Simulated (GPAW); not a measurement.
## Energy-loss spectra of MgO (Periclase) at finite momentum

Aim: the loss function of MgO (Periclase) against energy and momentum transfer, as electron energy-loss or inelastic X-ray scattering sees it. The cell comes from an older database entry, whose edges can differ from later determinations, mostly by under a per cent.

Main program and level: GPAW 26.7.0; DFT, PBE, plane-wave PAW (GPAW data sets), scalar-relativistic, RPA, finite momentum transfer.

Most raw output is cut from this account.

The database entry behind the starting cell differs from later determinations by our own check (about 0.1 % long), so it need not match the best structure at ambient conditions.

### 1. The starting structure

The structure is cubic, space group Fm-3m (No. 225). The conventional cell has a = 4.217 Å, b = 4.217 Å, c = 4.217 Å, α = 90.00°, β = 90.00°, γ = 90.00°. Nearest to Mg lie 6 O at 2.11 Å. Nearest to O lie 6 Mg at 2.11 Å. Farther neighbours and most contacts between anions are not listed.

### 2. Ground state

First the ground state: is it a metal or has it a gap?

This step: DFT, PBE, plane-wave PAW (GPAW data sets), scalar-relativistic, ground state (GPAW 26.7.0).

Contents of gs.py:

```python
from ase import Atoms
from ase.dft.bandgap import bandgap
from gpaw import GPAW, PW, FermiDirac

atoms = Atoms(['Mg', 'O'],
              cell=[[0.000000000000, 2.108500000000, 2.108500000000],
                    [2.108500000000, 0.000000000000, 2.108500000000],
                    [2.108500000000, 2.108500000000, 0.000000000000]],
              scaled_positions=[[0.000000000000, 0.000000000000, 0.000000000000],
                                [0.500000000000, 0.500000000000, 0.500000000000]],
              pbc=[True, True, True])
atoms.calc = GPAW(mode=PW(500), xc='PBE', kpts={'size': (9, 9, 9), 'gamma': True},
                  occupations=FermiDirac(0.05), maxiter=150, txt='gs.txt')
print('energy (eV)', atoms.get_potential_energy())
print('Fermi level (eV)', atoms.calc.get_fermi_level())
print('valence electrons', atoms.calc.get_number_of_electrons())
print('gap (eV)', bandgap(atoms.calc, output=None)[0])
print('direct gap (eV)', bandgap(atoms.calc, direct=True, output=None)[0])
atoms.calc.write('gs.gpw')
```

On the command line:

```console
$ OMP_NUM_THREADS=1 python gs.py
```

It took 4 s on 1 thread of Arm Neoverse V2, shared host; peak memory 0.13 GiB.

Read-outs, printed or worked out from the files:

* energy: -11.78 eV
* Fermi energy: 5.770 eV
* gap on the k-mesh: 4.742 eV
* direct gap on the mesh: 4.742 eV
* electrons: 16

There is a gap, 4.74 eV on this mesh (points off the mesh can give less).

### 3. Bands for the response

The response needs many more empty bands than the density does.

This step: DFT, PBE, plane-wave PAW (GPAW data sets), scalar-relativistic, bands at fixed density (GPAW 26.7.0).

Contents of nscf.py:

```python
from ase.dft.bandgap import bandgap
from gpaw import GPAW, FermiDirac

calc = GPAW('gs.gpw').fixed_density(kpts={'size': (14, 14, 14), 'gamma': True}, nbands=27, convergence={'bands': 21},
                                    occupations=FermiDirac(0.001), txt='nscf.txt')
print('gap (eV)', bandgap(calc, output=None)[0])
print('direct gap (eV)', bandgap(calc, direct=True, output=None)[0])
print('top band over the Fermi level (eV)', min(calc.get_eigenvalues(kpt=k)[20] for k in range(len(calc.get_ibz_k_points()))) - calc.get_fermi_level())
calc.write('full.gpw', mode='all')
```

On the command line:

```console
$ OMP_NUM_THREADS=1 python nscf.py
```

Run time: 15 s. Hardware: 1 thread; peak memory 0.16 GiB.

### 4. Loss at finite momentum

At finite momentum transfer the loss function −Im 1/ε shows plasmons and single-particle transitions.

This step: DFT, PBE, plane-wave PAW (GPAW data sets), scalar-relativistic, RPA, finite momentum transfer (GPAW 26.7.0).

Contents of eels.py:

```python
import numpy as np
from gpaw.response.df import DielectricFunction

df = DielectricFunction('full.gpw', frequencies={'type': 'nonlinear', 'domega0': 0.03, 'omega2': 8},
                        ecut=60,
                        eta=0.2,
                        nbands=21,
                        txt='df.txt')
for i, q_c in enumerate([[0.0714285714, 0.0000000000, 0.0000000000], [0.2857142857, 0.0000000000, 0.0000000000], [0.5000000000, 0.0000000000, 0.0000000000]]):
    df.get_eels_spectrum(xc='RPA', q_c=np.array(q_c), filename=f'eels_{i}.csv')
```

On the command line:

```console
$ OMP_NUM_THREADS=1 python eels.py
```

Elapsed: 12 s, on 1 thread; peak memory 0.21 GiB.

This step gave:

| Property | Result |
| --- | --- |
| centre of weight of the strongest loss peak in the window | 23.33 eV |

The loss function −Im 1/ε(q,E) has structure finer than the step of the table below, so its rows give means over 1 eV, whole bins alone (the curve runs from 0 to 29.9 eV). Peaks (eV: height): q = 0.18 Å⁻¹ 20.2: 1.28, 24.0: 1.86; q = 0.74 Å⁻¹ 15.3: 0.518, 24.0: 1.43; q = 1.29 Å⁻¹ 15.6: 0.449, 24.2: 0.953.

The momentum lies along (-0.58, 0.58, 0.58). The loss function −Im 1/ε(q,E) by energy loss; means over each step:

```csv
energy loss (eV),q = 0.18 Å⁻¹,q = 0.74 Å⁻¹,q = 1.29 Å⁻¹
1,8.7e-4,6.0e-4,3.7e-4
2,0.00185,0.00124,7.5e-4
3,0.00317,0.00198,0.00117
4,0.00579,0.00294,0.00166
5,0.0252,0.00465,0.00228
6,0.0569,0.0103,0.00329
7,0.0750,0.0310,0.00502
8,0.0922,0.0635,0.00854
9,0.149,0.0865,0.0200
10,0.186,0.133,0.0569
11,0.197,0.186,0.103
12,0.325,0.200,0.145
13,0.388,0.237,0.167
14,0.381,0.342,0.197
15,0.348,0.492,0.370
16,0.404,0.438,0.409
17,0.431,0.362,0.307
18,0.433,0.366,0.282
19,0.632,0.593,0.411
20,1.10,0.723,0.466
21,1.08,0.861,0.515
22,1.38,1.09,0.593
23,1.75,1.35,0.760
24,1.80,1.40,0.896
25,1.46,1.15,0.818
26,1.05,0.908,0.618
27,0.704,0.760,0.570
28,0.528,0.589,0.485
29,0.433,0.494,0.419
```

### 5. What came out

| Property | Result |
| --- | --- |
| centre of weight of the strongest loss peak in the window (loss at finite momentum, q = 0.18 per Å) | 23.3 eV |

**Reading.** At q = 0.18 Å⁻¹ the loss function has distinct maxima near 13.3 eV, 20.2 eV and 24.0 eV. Loss at finite momentum: the centre of weight of the main loss peak, taken over the points above half height, moves from 23.3 eV at q = 0.18 Å⁻¹ to 24.3 eV at 1.29 Å⁻¹. Heights and fine structure depend on the k-mesh and the broadening typed. The window ends at 30 eV, and stronger loss can lie above it. Excitons are missing, and the PBE gap sets the onset of loss too low as a rule.

[Machine, clock and banner lines and Python warnings are left out of the logs.]

[Logs are printed without paths, hosts, clocks, repeated set-up lines and the standing remarks that a program may print on its own settings, such as how far it seeks lower states.]

[Hosts, paths, dates, database ids (printed as entryN), source tags and the programs' standing remarks are cut or masked in the printed files.]
